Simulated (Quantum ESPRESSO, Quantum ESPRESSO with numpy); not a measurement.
# What limits the mobility in BeSe

Wanted: Fröhlich constants, polaron energies and a first estimate of mobilities in BeSe. The cell was relaxed beforehand at this level; its volume lies 0.9 % over that of the starting entry.

Calculated with Quantum ESPRESSO 7.5; DFT LDA, scalar-relativistic, plane waves, GBRV ultrasoft pseudopotentials.

The database entry behind the starting cell differs from later determinations by our own check (about 1.3 % short), so it need not match the best structure at ambient conditions.

**1. Set-up**

Symmetry: F-43m, No. 216, cubic system. Conventional cell: a = 5.085 Å, b = 5.085 Å, c = 5.085 Å, α = 90.00°, β = 90.00°, γ = 90.00°. Nearest to Be lie 4 Se at 2.20 Å. Nearest to Se lie 4 Be at 2.20 Å. Farther neighbours and most contacts between anions are not listed.

As a file:

```cif
data_structure
_symmetry_space_group_name_H-M 'F-43m'
_symmetry_Int_Tables_number 216
_cell_length_a 5.0846
_cell_length_b 5.0846
_cell_length_c 5.0846
_cell_angle_alpha 90.000
_cell_angle_beta 90.000
_cell_angle_gamma 90.000
_cell_volume 131.45
loop_
_atom_site_label
_atom_site_type_symbol
_atom_site_symmetry_multiplicity
_atom_site_Wyckoff_symbol
_atom_site_fract_x
_atom_site_fract_y
_atom_site_fract_z
_atom_site_occupancy
Be1 Be 4 a 0.00000 0.00000 0.00000 1
Se1 Se 4 d 0.25000 0.25000 0.75000 1
```

**2. Ground state**

The self-consistent density of the unstrained cell, on which its band runs build.

Contents of scf.in:

```
&control
   calculation = 'scf'
   prefix = 'x'
   outdir = './tmp'
   pseudo_dir = './pseudo'
   tprnfor = .true.
   tstress = .true.
/
&system
   ibrav = 0
   nat = 2
   ntyp = 2
   ecutwfc = 45.0
   ecutrho = 270.0
   occupations = 'fixed'
   nbnd = 7
/
&electrons
   conv_thr = 1.0d-12
   mixing_beta = 0.7
   electron_maxstep = 100
/
ATOMIC_SPECIES
 Be      9.0122  Be.upf
 Se     78.9710  Se.upf
CELL_PARAMETERS angstrom
     0.000000000    2.542290231    2.542290231
     2.542290231    0.000000000    2.542290231
     2.542290231    2.542290231    0.000000000
ATOMIC_POSITIONS crystal
 Be     0.000000000   0.000000000   0.000000000
 Se     0.250000000   0.250000000   0.250000000
K_POINTS automatic
 8 8 8 0 0 0
```

Command:

```sh
$ OMP_NUM_THREADS=1 mpirun -n 4 pw.x -nk 4 -in scf.in > scf.out
```

The program printed:

```text
Program PWSCF v.7.5

     This program is part of the open-source Quantum ESPRESSO suite
     for quantum simulation of materials; please cite
         "P. Giannozzi et al., J. Phys.:Condens. Matter 21 395502 (2009);
         "P. Giannozzi et al., J. Phys.:Condens. Matter 29 465901 (2017);
         "P. Giannozzi et al., J. Chem. Phys. 152 154105 (2020);
     in publications or presentations arising from this work. More details at

     Message from routine setup:
[...]
Total force =     0.000000     Total SCF correction =     0.000000

     Computing stress (Cartesian axis) and pressure

          total   stress  (Ry/bohr**3)                   (kbar)     P=        0.04
   0.00000025   0.00000000   0.00000000            0.04        0.00        0.00
   0.00000000   0.00000025   0.00000000            0.00        0.04        0.00
   0.00000000   0.00000000   0.00000025            0.00        0.00        0.04

     Writing all to output data dir ./tmp/x.save/ :
     XML data file, charge density, pseudopotentials, collected wavefunctions

   JOB DONE.
[key lines of the parts left out:]
!    total energy              =     -71.30279524 Ry
convergence has been achieved in   8 iterations
```

It took 2.5 s on 4 MPI ranks of Arm Neoverse V2, shared host; peak memory 0.08 GiB; 9.6 s of CPU time.

This step gave:

```yaml
free_energy: -970.1240 eV
energy_per_atom: -485.0620 eV
volume_per_atom: 16.43 Å³
pressure: 0.004 GPa
gap_on_the_ground_state_mesh: 2.392 eV
```

At this level the gap is 2.39 eV on the k-mesh of the self-consistent run, which can miss the band edges.

**3. Effective masses**

Central differences along 13 directions give the curvature at each extremum. Two step lengths are used, which the caption names.

Contents of bands.in:

```
&control
  verbosity = 'high'
   calculation = 'bands'
   prefix = 'x'
   outdir = './tmp'
   pseudo_dir = './pseudo'
/
&system
  nbnd = 13
   ibrav = 0
   nat = 2
   ntyp = 2
   ecutwfc = 45.0
   ecutrho = 270.0
   occupations = 'fixed'
/
&electrons
  diago_full_acc = .true.
  diago_thr_init = 1.0d-9
   conv_thr = 1.0d-12
   mixing_beta = 0.7
   electron_maxstep = 100
/
ATOMIC_SPECIES
 Be      9.0122  Be.upf
 Se     78.9710  Se.upf
CELL_PARAMETERS angstrom
     0.000000000    2.542290231    2.542290231
     2.542290231    0.000000000    2.542290231
     2.542290231    2.542290231    0.000000000
ATOMIC_POSITIONS crystal
 Be     0.000000000   0.000000000   0.000000000
 Se     0.250000000   0.250000000   0.250000000
K_POINTS crystal
 106
   0.000000000 -0.500000000 -0.500000000 1
   0.000000000 -0.483815278 -0.483815278 1
   0.016184722 -0.500000000 -0.483815278 1
   0.016184722 -0.483815278 -0.500000000 1
   0.011444327 -0.488555673 -0.477111346 1
  -0.011444327 -0.488555673 -0.500000000 1
   0.011444327 -0.477111346 -0.488555673 1
  -0.011444327 -0.500000000 -0.488555673 1
      [... 98 more points cut here ...]
```

Command:

```sh
$ OMP_NUM_THREADS=1 mpirun -n 4 pw.x -nk 4 -in bands.in > bands.out
```

The program printed:

```text
[banner, memory and clock lines left out]
Program PWSCF v.7.5

     Atomic positions and unit cell read from directory:
     ./tmp/x.save/

     Message from routine setup:
     using ibrav=0 with symmetry is DISCOURAGED, use correct ibrav instead

     G-vector sticks info

     bravais-lattice index     =            0
     lattice parameter (alat)  =       6.7942  a.u.
     unit-cell volume          =     221.7696 (a.u.)^3
     number of atoms/cell      =            2
     number of atomic types    =            2
     number of electrons       =        10.00
[...]
k =-0.7071 0.0229-0.0000 (  1126 PWs)   bands (ev):

   -92.2813  -6.5683   0.3538   2.7899   2.7910   8.0117   9.7550  17.4294
    17.4419  20.4248  20.4294  22.0964  22.2116

          k =-0.7071 0.0000 0.0229 (  1126 PWs)   bands (ev):

   -92.2813  -6.5683   0.3538   2.7899   2.7910   8.0117   9.7550  17.4294
    17.4419  20.4248  20.4294  22.0964  22.2116

     [... levels at further points cut ...]
          k = 0.0099-0.0099-0.0099 (  1139 PWs)   bands (ev):

   -92.2814  -8.4703   5.5731   5.5932   5.5932  10.0286  10.5436  10.5436
    10.5531  17.6585  18.2882  18.2882  20.1251

     XML data file, pseudopotentials, collected wavefunctions
```

Wall time 7.8 s (4 MPI ranks); peak memory 0.09 GiB.

Numbers from this step:

| Item | Value |
| --- | --- |
| gap | 2.392 eV |
| least direct gap at the extrema | 4.423 eV |

Principal masses from central differences at 0.008 and 0.03 1/Å; none where several bands meet, where no mass tensor could be fitted or where the gap at the point is too small for a parabola; 0.04 and 0.08 1/Å away from Γ, extrapolated to zero step, since the plane-wave count jumps with k. Band extrema:

```tsv
band	point	k1	k2	k3	valleys in the zone	degeneracy	E - E_VBM (eV)	direct gap there (eV)	m1 (m_e)	m2 (m_e)	m3 (m_e)	DOS mass of one valley (m_e)	conductivity mass (m_e)	non-parabolicity (1/eV)
conduction	X	0	-0.5	-0.5	3	1	2.392	5.188	0.257	0.257	0.832	0.38	0.334	-
valence	Γ	0	0	0	1	3	0	4.423	-	-	-	-	-	-
```

The refined gap is 2.392 eV, within a few meV of the value on the ground-state mesh. The valence top is threefold here, which spin–orbit coupling would split.

**4. Deformation potentials**

Levels of different cells share no zero. Differences between bands need none; single edges are taken against the potential at the nuclei and a deep semicore band.

This step: DFT LDA, scalar-relativistic, plane waves, GBRV ultrasoft pseudopotentials (Quantum ESPRESSO with numpy post-processing).

Numbers from this step:

- bulk modulus: 84.4 GPa
- conduction volume potential: 4.543 eV, from the deepest semicore band
- valence volume potential: 2.327 eV, from the deepest semicore band
- C11: 138.5 GPa
- C12: 57 GPa
- C44: 70.7 GPa
- shear deformation potential b: -1.865 eV (Bir-Pikus, valence band at Γ)
- shear deformation potential d: -4.798 eV (Bir-Pikus, valence band at Γ)
- Ξu of the X valleys: 7.204 eV, Herring-Vogt Xi_u of that conduction valley
- effective acoustic potentials: 6.66, 6.85 eV, electrons and holes, as the scattering model takes them: the volume part, with a shear part where a uniaxial potential or b and d were obtained; below cubic symmetry the r.m.s. over the strain directions that were run, each counted once
- volume deformation potential of the gap: 2.216 eV, dE_gap/dlnV
- pressure coefficient of the gap: -26.3 meV/GPa

Central differences at +-0.01; hydro per unit volume strain; trig: xy = yz = xz; mean over a degenerate set; potential at the nuclei: smooth potential under a Gaussian of 0.2 Å, mean over atoms; neither reference gives absolute potentials. Deformation, by row:

```tsv
strain	band	point	kx (Å⁻¹)	ky (Å⁻¹)	kz (Å⁻¹)	dE/d(strain), from the electrostatic potential at the nuclei (eV)	the same from the deepest semicore band (eV)	lowest branch less the mean (eV)	highest branch less the mean (eV)
hydro	conduction	X	-1.236	0	0	2.963	4.543	-	-
hydro	valence	Γ	0	0	0	0.747	2.327	0	0
zz	conduction	X	-1.236	0	0	0.561	2.144	-	-
zz	conduction	X	0	0	-1.236	7.766	9.349	-	-
zz	valence	Γ	0	0	0	0.749	2.332	-3.731	1.865
trig	conduction	X	-1.236	0	0	0.047	0.043	-	-
trig	valence	Γ	0	0	0	-0.002	-0.006	-16.62	8.31
```

One per cent more volume, by uniform scaling, moves the gap of 2.39 eV by +22 meV.

**5. Zone-centre phonons and dielectric response**

The response to fields and displacements at Γ gives ε∞, the Born charges and the optical modes.

This step: DFT LDA, scalar-relativistic, plane waves, GBRV ultrasoft pseudopotentials (Quantum ESPRESSO 7.5).

Contents of ph.in:

```
phonons
&inputph
   prefix = 'x'
   outdir = './tmp'
   fildyn = 'g.dyn'
   tr2_ph = 1.0d-16
   epsil = .true.
/
0.000000000 0.000000000 0.000000000
```

scf.in is that of step 2.

Command:

```sh
$ OMP_NUM_THREADS=1 mpirun -n 4 ph.x -nk 4 -in ph.in > ph.out
```

The program printed:

```text
[banner, memory and clock lines left out]
Program PHONON v.7.5

     ./tmp/x.save/

     IMPORTANT: XC functional enforced from input :
     Exchange-correlation= PZ
                           (   1   1   0   0   0   0   0)
     Any further DFT definition will be discarded
     Please, verify this is what you really want

     G-vector sticks info

     Reading collected, re-writing distributed wavefunctions in ./tmp/

     Number and degeneracy of irreps per q-point
       N         xq(1)         xq(2)         xq(3)   N irreps
[...]
freq (    1) =      -0.074224 [THz] =      -2.475861 [cm-1]
     freq (    2) =      -0.074224 [THz] =      -2.475861 [cm-1]
     freq (    3) =      -0.074224 [THz] =      -2.475861 [cm-1]
     freq (    4) =      15.682019 [THz] =     523.095846 [cm-1]
     freq (    5) =      15.682019 [THz] =     523.095846 [cm-1]
     freq (    6) =      15.682019 [THz] =     523.095846 [cm-1]
 **************************************************************************

     Mode symmetry, T_d (-43m)  point group:

     freq (   1-   3) =         -2.5  [cm-1]   --> T_2  G_15 P_4   I+R
     freq (   4-   6) =        523.1  [cm-1]   --> T_2  G_15 P_4   I+R
```

Elapsed: 28 s, on 4 MPI ranks; peak memory 0.25 GiB.

This step gave:

```yaml
gamma_frequencies: -2.48, -2.48, -2.48, 523.1, 523.1, 523.1 cm⁻¹ (negative: imaginary), no sum rule, no LO-TO term
gamma_symmetry: T_2 G_15 P_4 I+R, T_2 G_15 P_4 I+R, T_2 G_15 P_4 I+R, T_2 G_15 P_4 I+R, T_2 G_15 P_4 I+R, T_2 G_15 P_4 I+R
```

ε∞:

```
6.20 0.00 0.00
0.00 6.20 0.00
0.00 0.00 6.20
```

Born charge (rows field, columns displacement), before the sum rule (e), principal values of the symmetric part by kind of site:

```tsv
atom	atoms with these values	low	middle	high	mean
Be1	1	1.49	1.49	1.49	1.49
Se2	1	-1.49	-1.49	-1.49	-1.49
```

In full for Se2:

```
-1.49  0.00  0.00
 0.00 -1.49  0.00
 0.00  0.00 -1.49
```

Normalised displacements of the dynamical-matrix file; no sum rule. Modes at Γ, with each element's share of the kinetic energy:

```tsv
mode	frequency (cm⁻¹)	symmetry	Be %	Se %
1	-2.5	T_2 G_15 P_4 I+R	10	90
2	-2.5	T_2 G_15 P_4 I+R	10	90
3	-2.5	T_2 G_15 P_4 I+R	10	90
4	523.1	T_2 G_15 P_4 I+R	90	10
5	523.1	T_2 G_15 P_4 I+R	90	10
6	523.1	T_2 G_15 P_4 I+R	90	10
```

Displacements in mode 5 (523.1 cm⁻¹), the largest set to 1:
```
Be1  0.00  0.00 -1.00
Se2  0.00  0.00  0.11
```

The ε∞ is isotropic, 6.20. Mean Born charge (rows field, columns displacement), before the sum rule: Be1 1.49, Se2 -1.49 e.

**6. dynmat.x**

The dynamical matrix is diagonalised with the sum rule, and the modes' dipoles give the ionic part of the static constant.

Contents of dynmat.in:

```
&input
   fildyn = 'g.dyn'
   asr = 'simple'
   fileig = 'dynmat.eig'
   lperm = .true.
/
```

Command:

```sh
$ dynmat.x -in dynmat.in > dynmat.out
```

The program printed:

```text
[banner, memory and clock lines left out]
Program DYNMAT v.7.5

     Reading Dynamical Matrix from file g.dyn
     ...Force constants read
     ...epsilon and Z* read
     A direction for q was not specified:TO-LO splitting will be absent

     Polarizability (A^3 units)
     multiply by 0.366014 for Clausius-Mossotti correction
        13.589369    0.000000    0.000000
         0.000000   13.589369    0.000000
         0.000000    0.000000   13.589369

     IR activities are in (D/A)^2/amu units

# mode   [cm-1]    [THz]      IR
    1     -0.00   -0.0000    0.0000
    2      0.00    0.0000    0.0000
    3      0.00    0.0000    0.0000
    4    522.93   15.6772    6.3565
    5    522.93   15.6772    6.3565
    6    522.93   15.6772    6.3565

Electronic dielectric permittivity tensor (relative, adimensional)
[...]
... with zone-center polar mode contributions
[...]
-0.000000    7.705011   -0.000000
         0.000000   -0.000000    7.705011
```

It took 0.48 s on 1 thread; peak memory 0.25 GiB.

This step gave:

| Property | Result |
| --- | --- |
| frequencies | 0, 0, 0, 522.9, 522.9, 522.9 cm⁻¹ |

Unit eigenvectors of the mass-weighted matrix after the sum rule; no LO-TO term. The modes at Γ (shares of kinetic energy by element, %):

```tsv
mode	frequency (cm⁻¹)	symmetry	Be %	Se %
1	0.0	T_2 G_15 P_4 I+R	10	90
2	0.0	T_2 G_15 P_4 I+R	10	90
3	0.0	T_2 G_15 P_4 I+R	10	90
4	522.9	T_2 G_15 P_4 I+R	90	10
5	522.9	T_2 G_15 P_4 I+R	90	10
6	522.9	T_2 G_15 P_4 I+R	90	10
```

Each mode apart, no LO-TO term. Infrared lines, with heights relative to the strongest:

```tsv
position (cm⁻¹)	lines merged	label	IR intensity, relative
523	3	T_2 G_15 P_4 I+R	100
```

ε₀ (ions relaxed, fixed cell):

```
7.71 0.00 0.00
0.00 7.71 0.00
0.00 0.00 7.71
```

The highest mode in this list at Γ, 522.9 cm⁻¹, is mostly motion of Be (90 % of the kinetic energy). The infrared spectrum is led by the line at 523 cm⁻¹ (T_2 G_15 P_4 I+R).

[end of part 1 of 2]

[Launcher and loader lines and one remark on files are left out of these logs.]

[Logs are printed without paths, hosts, clocks, repeated set-up lines and the standing remarks that a program may print on its own settings, such as how far it seeks lower states.]

[Hosts, paths, dates, database ids (printed as entryN), source tags and the programs' standing remarks are cut or masked in the printed files.]
